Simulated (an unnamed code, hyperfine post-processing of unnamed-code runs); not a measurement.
# NaCrH8N2F6: working out a paramagnetic 23Na shift

A spin-polarised calculation (DFT, PBEsol+U, plane-wave PAW, default files (PAW set soft_2), collinear spin, scalar-relativistic; the unnamed code) with all Cr moments parallel (S = 1.5 each) puts a spin density ρ↑ − ρ↓ of -0.0312 e/Å³, counted along the moments, at one Na nucleus (6 Cr through links of 180° (6)). Take g = 2, spin-only moments and Θ = 0 K (a pure Curie law); γ/2π of 23Na is 11.2688 MHz/T.

**Task.** Find the contact field, the hyperfine constant and the contact shift at 298 K and 290 K, supposing that the crystal is a paramagnet with these local moments at both.

1. A spin density ρ_s carries a moment density μB ρ_s, and the contact field is B_c = (2μ₀/3) μB ρ_s. For 1 e/Å³ that is 7.769 T, so B_c = -0.2424 T.

2. With H = A S·I summed over the ions, A = γB_c/(2πS) = 11.2688 × −0.2424 / 1.5 = -1.82 MHz.

3. In a field B0 the paramagnet reaches only a fraction of saturation, M/M_sat = g μB (S + 1) B0 / [3 k_B (T − Θ)]. At 298 K this is 3.7568e-03 per tesla, or 3.53 % at 9.4 T.

4. The shift is that fraction of B_c over B0, so B0 drops out: δ = -0.2424 × 3.7568e-03 × 10⁶ = -911 ppm at 298 K.

5. At 290 K it scales by (298 − Θ)/(290 − Θ) = 1.028, to -936 ppm.

6. The sign says that the spin at the nucleus is opposite to the Cr moments, as where spin polarisation outweighs delocalisation. Over this level and the 2 others of the session's ladder with the same moment and an open gap (any hybrids aside), the field runs from -0.242 to -0.171 T. Orbital and pseudocontact parts are not included.

Measured cost: 2 s on 4 threads of AMD EPYC 9R45 (Zen 5), shared host (unnamed code, SCF and fields at the nuclei, PBEsol+U, spin-polarised, NaCrH8N2F6, 18 atoms, k-mesh 4×4×4, cutoff 420 eV).

[Hosts, paths, dates, database ids (printed as entryN), source tags and the programs' standing remarks are cut or masked in the printed files.]
